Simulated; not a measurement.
# From PBEsol to G0W0: SbAsO3 (layers cut from the bulk crystal)

How far does one-shot GW move the PBEsol gap of SbAsO3 (layers cut from the bulk crystal)?

Main program and level: unnamed code; PBEsol, then G0W0 on it, plane waves, PAW.

This is a report of a sequence of runs, with most program output left out.

**1. The starting structure**

The cell holds 10 atoms: 2 As, 6 O and 2 Sb. Cell: a = 5.269 Å, b = 4.362 Å, c = 31.600 Å, α = 90.0°, β = 90.0°, γ = 85.9°. It derives from SbAsO3. Vacuum lies along c.

The structure was relaxed with PBEsol-D3(BJ). The runs that relaxed it are not among those shown. Spin-orbit coupling is left out unless a step names it. The Coulomb interaction is cut off across the vacuum.

The logs state that the PAW files were generated under PBE.

**2. Bands along the symmetry lines**

Levels along a band path and on the mesh show where this functional puts the band edges.

This step: DFT, PBEsol, plane waves, PAW; PAW set soft_1.

File input.yaml:

```yaml
crystal:
  lattice:
    - [5.2690735932, -0.0454339763, 0.0]
    - [0.3485253176, 4.3476423212, 0.0]
    - [0.0, 0.0, 31.6]
  atoms:
    - { symbol: As, position: [0.7388045423, 0.0364389266, 0.4339077343] }
    - { symbol: O, position: [0.823777598, 0.6308658995, 0.4359323412] }
    - { symbol: O, position: [0.0553872955, 0.0962318388, 0.4524020308] }
    - { symbol: Sb, position: [0.1809304909, 0.530873571, 0.4577152474] }
    - { symbol: O, position: [0.5621000733, 0.0798897641, 0.4826491518] }
    - { symbol: O, position: [0.0621000733, 0.5798897641, 0.5173508482] }
    - { symbol: Sb, position: [0.6809304909, 0.030873571, 0.5422847526] }
    - { symbol: O, position: [0.5553872955, 0.5962318388, 0.5475979692] }
    - { symbol: O, position: [0.323777598, 0.1308658995, 0.5640676588] }
    - { symbol: As, position: [0.2388045423, 0.5364389266, 0.5660922657] }
  periodic: [true, true, false]
kpoints:
  mp_grid: { grid: [4, 4, 1] }
  band_path:
    path: [[0, 0, 0], [0.5, 0, 0], [0.5, 0.5, 0], [0, 0.5, 0], [0, 0, 0]]
    npoints: 10
hamiltonian:
  xc: pbesol
  pseudopotentials: { kind: paw, paw: { folder: soft_1 }, xc_functional: pbe }
scf:
  occupations: { method: fermi_dirac, width: 0.02 }
  n_extra_bands: 7
output:
  eigenvalues: true
  write_density: true
  write_potential: true
  elf: true
  volumetric_format: npy
```

On the command line:

```sh
dft run input.yaml --threads 4 --pin off --max-ram 17510MiB --backend cpu --events-out ev --progress --plain --runs-dir out
```

Run time: 33 s. Hardware: 4 threads of Arm Neoverse V2, shared host; peak memory 1.7 GiB.

This step gave:

```yaml
filled_bands: 48
gap: 3.871 eV
valence_top_at: k = (0.500, 0.350, 0.000)
conduction_bottom_at: k = (0.500, 0.400, 0.000)
least_direct_gap: 3.893 eV
cell_height: 31.60 Å
thickness_between_outer_atoms: 4.177 Å
ionisation_potential_top_face: 5.970 eV
electron_affinity_top_face: 2.099 eV
```

Over mesh and path the gap is 3.871 eV, from k = (0.500, 0.350, 0.000) to k = (0.500, 0.400, 0.000). The least direct gap found is 3.893 eV, at k = (0.500, 0.400, 0.000). On the 4×4×1 mesh alone the same run gives 3.921 eV, so that mesh misses an edge of PBEsol: 3.921 − 3.871 = +0.050 eV. The program's warnings for this run: xc potential rough in thin density.

Electronic bands along the path, in eV, zero at the top of the highest nominally filled band:

```
  point  band 45  band 46  band 47  band 48  band 49  band 50  band 51  band 52
      Γ    -1.01    -0.71    -0.04    -0.03     4.26     4.41     4.82     5.23
halfway    -1.02    -0.44    -0.14    -0.07     4.14     4.43     4.97     5.03
      X    -0.72    -0.72    -0.03    -0.03     4.29     4.29     4.86     4.86
halfway    -0.59    -0.40    -0.15    -0.04     4.14     4.28     4.50     4.70
      S    -0.87    -0.41    -0.29    -0.07     3.89     4.16     4.79     4.90
halfway    -0.77    -0.46    -0.24    -0.15     3.98     4.03     4.89     4.92
      Y    -0.63    -0.63    -0.19    -0.19     4.13     4.13     5.16     5.16
halfway    -0.73    -0.58    -0.23    -0.22     4.39     4.41     4.93     5.17
      Γ    -1.01    -0.71    -0.04    -0.03     4.26     4.41     4.82     5.23
```

Electrostatic potential energy in the ca plane at fractional y = 0.036, with atoms of As and O and Sb within 0.2 Å of it. With pseudopotentials it is smooth inside the atoms' cores, unlike the true potential.

Values in eV, 8 rows by 16 columns, each cell a mean:
```
  0   0   0   0   0   0  -4 -18 -13  -1  -7  -7  -1   0   0   0
  0   0   0   0   0   0 -10  -7 -15  -4 -30 -31  -4   0   0   0
  0   0   0   0   0   0  -9  -8 -21 -20 -37 -39  -6  -1   0   0
  0   0   0   0   0   0  -2 -13 -22 -31 -26 -28  -3   0   0   0
  0   0   0   0   0   0   0  -2  -3  -7  -5 -19  -4   0   0   0
  0   0   0   0   0   0   0   0   0   1   0 -25  -6   1   0   0
  0   0   0   0   0   0   0  -5 -13   1   1  -2   0   0   0   0
  0   0   0   0   0   0  -1 -16 -30   0   0   0   0   0   0   0
```
Columns run along c (16.0 Å, from fractional 0.20 to 0.71 of the cell; values clipped at the 3rd and 97th percentile), rows up along a (5.3 Å). Atoms in or near the plane, at fractional coordinates: As at (0.43, 0.74), O at (0.48, 0.56), Sb at (0.54, 0.68).

ELF in the ca plane at fractional y = 0.036, with atoms of As and O and Sb within 0.2 Å of it. It is the smooth field of the valence electrons, not physical close to the nuclei.

Ten even steps from '0' (0.00) to '9' (0.95), each cell a mean:
```
00000000000000000012236777410146775310000000
00000000000000001356544553101366678862000000
00000000000000014688741232112343357884100000
00000000000000126899841135553320026774100000
00000000000000136999963357776310024541000000
00000000000000136899986457667321123210000000
00000000000000014789985258777322233321000000
00000000000000001245531137886213577642100000
00000000000000000000000013552015888864100000
00000000000000000000000100000026888873100000
00000000000000000000125553100015888752000000
00000000000000000000268888510002566420000000
00000000000000000000368878730000011000000000
00000000000000000000257778730001100000000000
```
Columns run along c (16.0 Å, from fractional 0.18 to 0.69 of the cell), rows up along a (5.3 Å). Atoms in or near the plane, at fractional coordinates: As at (0.43, 0.74), O at (0.48, 0.56), Sb at (0.54, 0.68).

**3. G0W0 on the 2×4×1 mesh**

G0W0 replaces the xc potential by a self-energy built once from the orbitals of the start. Levels are corrected in the window of bands that the input names, at points of the mesh.

This step: G0W0 on PBEsol, plane waves, PAW; PAW set soft_1.

input.yaml, the sections that differ from step 2:

```yaml
kpoints:
  mp_grid: { grid: [2, 4, 1] }
scf:
  occupations: { method: fixed }
  convergence: { dr2_threshold: 1.0e-10 }
gw:
  n_empty_bands: 581
  ecut_chi: 50.0
  qp_bands: [v3, c3]
  qp_kpoints: band_edges
  screening: { model: contour_deformation }
# crystal, hamiltonian: as in step 2
# output: removed
```

The job ended after 6.4 min (4 threads; peak memory 9.9 GiB).

Numbers from this step:

```yaml
bands_summed: 629
plane_waves_in_the_screening_matrix: 577
q_points_in_the_mesh: 8
g0w0_gap_over_the_corrected_points: 5.884 eV
k_of_the_valence_top: -0.5, 0, 0
k_of_the_conduction_bottom: -0.5, -0.5, 0
starting_gap_on_the_mesh: 3.921 eV
z_at_the_valence_top: 0.7744
z_at_the_conduction_bottom: 0.8108
least_direct_g0w0_gap_over_the_corrected_points: 5.930 eV
```

Over all 6 irreducible mesh points the G0W0 gap is 5.884 eV, from k = (-0.500, 0.000, 0.000) to k = (-0.500, -0.500, 0.000). The PBEsol gap of this run on the mesh is 3.921 eV. The two states that bound the G0W0 gap lie that far apart at the start, so the correction of the gap is 5.884 − 3.921 = +1.963 eV. The start of this run differs from the step before in mesh (4×4×1 and 2×4×1).

Labels follow the order of the start: v1 is the top filled band, c1 the lowest empty one; levels that stay degenerate share a row, the window can cut a multiplet, doubted levels are not marked in this list, bands outside the window were not corrected, and the list may be a part of the corrected levels. Levels before and after the correction, in eV, zero at the valence-band top of each column:

```
           conduction bottom  valence top
Kohn-Sham               3.92         0.00
     G0W0               5.88         0.00
```

```
                      level  occupation  energy (eV)
Kohn-Sham     (-0.5 0 0) v3           2       -0.693
Kohn-Sham  (-0.5 0 0) v2-v1           2        0.000
Kohn-Sham  (-0.5 0 0) c1-c2           0        4.316
Kohn-Sham     (-0.5 0 0) c3           0        4.882
Kohn-Sham  (-0.5 -0.5 0) v3           2       -0.383
Kohn-Sham  (-0.5 -0.5 0) v2           2       -0.264
Kohn-Sham  (-0.5 -0.5 0) v1           2       -0.045
Kohn-Sham  (-0.5 -0.5 0) c1           0        3.921
Kohn-Sham  (-0.5 -0.5 0) c2           0        4.184
Kohn-Sham  (-0.5 -0.5 0) c3           0        4.815
     G0W0     (-0.5 0 0) v3           2       -0.792
     G0W0  (-0.5 0 0) v2-v1           2        0.000
     G0W0  (-0.5 0 0) c1-c2           0        6.326
     G0W0     (-0.5 0 0) c3           0        6.853
     G0W0  (-0.5 -0.5 0) v3           2       -0.514
     G0W0  (-0.5 -0.5 0) v2           2       -0.313
     G0W0  (-0.5 -0.5 0) v1           2       -0.046
     G0W0  (-0.5 -0.5 0) c1           0        5.884
     G0W0  (-0.5 -0.5 0) c2           0        6.138
     G0W0  (-0.5 -0.5 0) c3           0        6.944
```

The parts of the quasiparticle energy for the two states that bound the G0W0 gap, in eV on the run's own scale (QP = start + Σx + Σc − Vxc, with Σc at the quasiparticle energy):

```
             edge                        k  band   start       Σx      Σc      Vxc      Z      QP
      valence top   (-0.500, 0.000, 0.000)    47  −5.996  −22.309   2.934  −18.690  0.774  −6.681
conduction bottom  (-0.500, -0.500, 0.000)    49  −2.075  −10.020  −2.875  −14.173  0.811  −0.796
```

**4. Spin-orbit coupling in PBEsol**

This run has two-component orbitals with spin-orbit coupling.

This step: DFT, PBEsol with spin-orbit coupling, plane waves, PAW; PAW set soft_1.

input.yaml, as its differences from that of step 3:

```diff
@@ -18,14 +18,22 @@
 kpoints:
-  mp_grid: { grid: [2, 4, 1] }
+  mp_grid: { grid: [4, 4, 1] }
+  band_path:
+    path:
+      - [0.0, 0.0, 0.0]
+      - [0.5, 0.0, 0.0]
+      - [0.5, 0.5, 0.0]
+      - [0.0, 0.5, 0.0]
+      - [0.5, 0.35, 0.0]
+      - [0.5, 0.4, 0.0]
+    npoints: 1
 hamiltonian:
   xc: pbesol
-  pseudopotentials: { kind: paw, paw: { folder: soft_1 }, xc_functional: pbe }
+  pseudopotentials: { kind: paw_fr, paw: { folder: soft_1 }, xc_functional: pbe }
 scf:
   occupations: { method: fixed }
-  convergence: { dr2_threshold: 1.0e-10 }
-gw:
-  n_empty_bands: 581
-  ecut_chi: 50.0
-  qp_bands: [v3, c3]
-  qp_kpoints: band_edges
-  screening: { model: contour_deformation }
+  n_extra_bands: 14
+magnetization:
+  noncollinear: true
+  spin_orbit: true
+output:
+  eigenvalues: true
```

Elapsed: 2.2 min, on 4 threads; peak memory 5.4 GiB.

Numbers from this step:

```yaml
gap: 3.793 eV
valence_top_at: k = (0.500, 0.350, 0.000)
conduction_bottom_at: k = (0.500, 0.400, 0.000)
least_direct_gap: 3.812 eV
cell_height: 31.60 Å
thickness_between_outer_atoms: 4.177 Å
ionisation_potential_top_face: 5.967 eV
electron_affinity_top_face: 2.175 eV
```

Over mesh and listed points the gap is 3.793 eV, from k = (0.500, 0.350, 0.000) to k = (0.500, 0.400, 0.000). The least direct gap found is 3.812 eV, at k = (0.500, 0.350, 0.000). On the 4×4×1 mesh alone the same run gives 3.840 eV, so that mesh misses an edge of PBEsol+SOC: 3.840 − 3.793 = +0.047 eV. PBEsol+SOC against PBEsol: 3.793 − 3.871 = −0.078 eV, with the same mesh, set of files (read in its fully relativistic form for the spin-orbit run) and cutoff, and both edges at the same k points. The spin-orbit run sees mesh and listed points alone, so its gap is an upper bound: the coupling can move an edge off these points, the more so as this crystal has no centre of inversion, and the change over the zone, its sign included where it is small, is not known.

**5. The runs together**

Each gap is the least one over the points named; times are wall times on shared hosts, not benchmarks. A G0W0 time includes the run's own self-consistent start. Runs with listed points see these and the mesh alone, so an edge that moves elsewhere is missed. Rows marked * are further runs, not shown as steps, whose inputs differ from the G0W0 step on the same start in the columns given; solver thresholds can differ too.

```csv
level,mesh,"files, cutoff","bands summed, screening",points,gap (eV),valence top,conduction bottom,least direct gap (eV),time
PBEsol,4×4×1,"soft_1 PAW, 420 eV",-,mesh and path,3.871,"(0.500, 0.350, 0.000)","(0.500, 0.400, 0.000)",3.893,33 s
PBEsol+SOC,4×4×1,"soft_1 PAW, 420 eV",-,mesh and listed points,3.793,"(0.500, 0.350, 0.000)","(0.500, 0.400, 0.000)",3.812,2.2 min
G0W0@PBEsol*,2×4×1,"soft_1 PAW, 420 eV","291, 28 eV",all 6 irreducible mesh points,6.016,"(-0.500, 0.000, 0.000)","(-0.500, -0.500, 0.000)",6.044,100 s
G0W0@PBEsol,2×4×1,"soft_1 PAW, 420 eV","629, 50 eV",all 6 irreducible mesh points,5.884,"(-0.500, 0.000, 0.000)","(-0.500, -0.500, 0.000)",5.930,6.4 min
```

**6. What came out**

* PBEsol gap over mesh and path: 3.871 eV, from k = (0.500, 0.350, 0.000) to k = (0.500, 0.400, 0.000)
* G0W0@PBEsol gap over all 6 irreducible mesh points: 5.884 eV, from k = (-0.500, 0.000, 0.000) to k = (-0.500, -0.500, 0.000)
* PBEsol+SOC gap over mesh and listed points: 3.793 eV
* GW settings: 2×4×1 mesh, 581 empty bands, screening to 50 eV, PAW set soft_1 files
* known limits: finite bands, screening cutoff and k mesh; no spin-orbit coupling in G0W0; screening cutoff under 40 eV in some runs; crude mesh

What this shows: Over all 6 irreducible mesh points the G0W0 gap is 5.884 eV, from k = (-0.500, 0.000, 0.000) to k = (-0.500, -0.500, 0.000). The PBEsol gap of this run on the mesh is 3.921 eV. The two states that bound the G0W0 gap lie that far apart at the start, so the correction of the gap is 5.884 − 3.921 = +1.963 eV. The valence state moves by −6.681 − (−5.996) = −0.685 eV and the conduction state by −0.796 − (−2.075) = +1.279 eV, on the run's own scale; how far single levels stand from their limit in bands is not shown. Over mesh and path, PBEsol puts the valence top at k = (0.500, 0.350, 0.000) and conduction bottom at k = (0.500, 0.400, 0.000), where no G0W0 correction was computed. The G0W0 gap over the whole zone is therefore not known from this run; at its settings it can only be equal to or under the 5.884 eV found, and no correction is carried over from another point. For the start itself the gap is 3.871 eV over mesh and path and 3.921 eV on the mesh of the G0W0 run, in runs that differ in mesh (4×4×1 and 2×4×1). From 291 bands and 28 eV to 629 bands and 50 eV the gap moves by 5.884 − 6.016 = −0.132 eV; bands and screening cutoff rise together, so their parts are not told apart. Two runs can't test a law of convergence, so the limit is not known. PBEsol+SOC against PBEsol: 3.793 − 3.871 = −0.078 eV, with the same mesh, set of files (read in its fully relativistic form for the spin-orbit run) and cutoff, and both edges at the same k points. The spin-orbit run sees mesh and listed points alone, so its gap is an upper bound: the coupling can move an edge off these points, the more so as this crystal has no centre of inversion, and the change over the zone, its sign included where it is small, is not known. What spin-orbit coupling does to the G0W0 levels was not computed, so no sum with the G0W0 gap is formed. The G0W0 runs are scalar-relativistic. No pair of G0W0 runs that differ in the mesh alone is shown (2×4×1 is a supercell whose nearest images lie 11 Å apart), so the error from the mesh is not known here. G0W0 is shown with one set of atomic data (soft_1 PAW), so the error from the files is not known here. A screening cutoff under 40 eV is crude: G0W0@PBEsol with 291 bands at 28 eV. The 2×4×1 mesh is crude for this cell: the images of its supercell lie only 11 Å apart.

[Paths, hosts, dates, memory and timing lines, banners, echoed tables and standing remarks are left out of the program output.]

[Logs are printed without paths, hosts, clocks, repeated set-up lines and the standing remarks that a program may print on its own settings, such as how far it seeks lower states.]

[Runs of the session that timed out or met a known fault of the program may be left out.]

[Cells called generated may have been cut or substituted from an entry of the Crystallography Open Database or the Materials Project.]

[Hosts, paths, dates, database ids (printed as entryN), source tags and the programs' standing remarks are cut or masked in the printed files.]
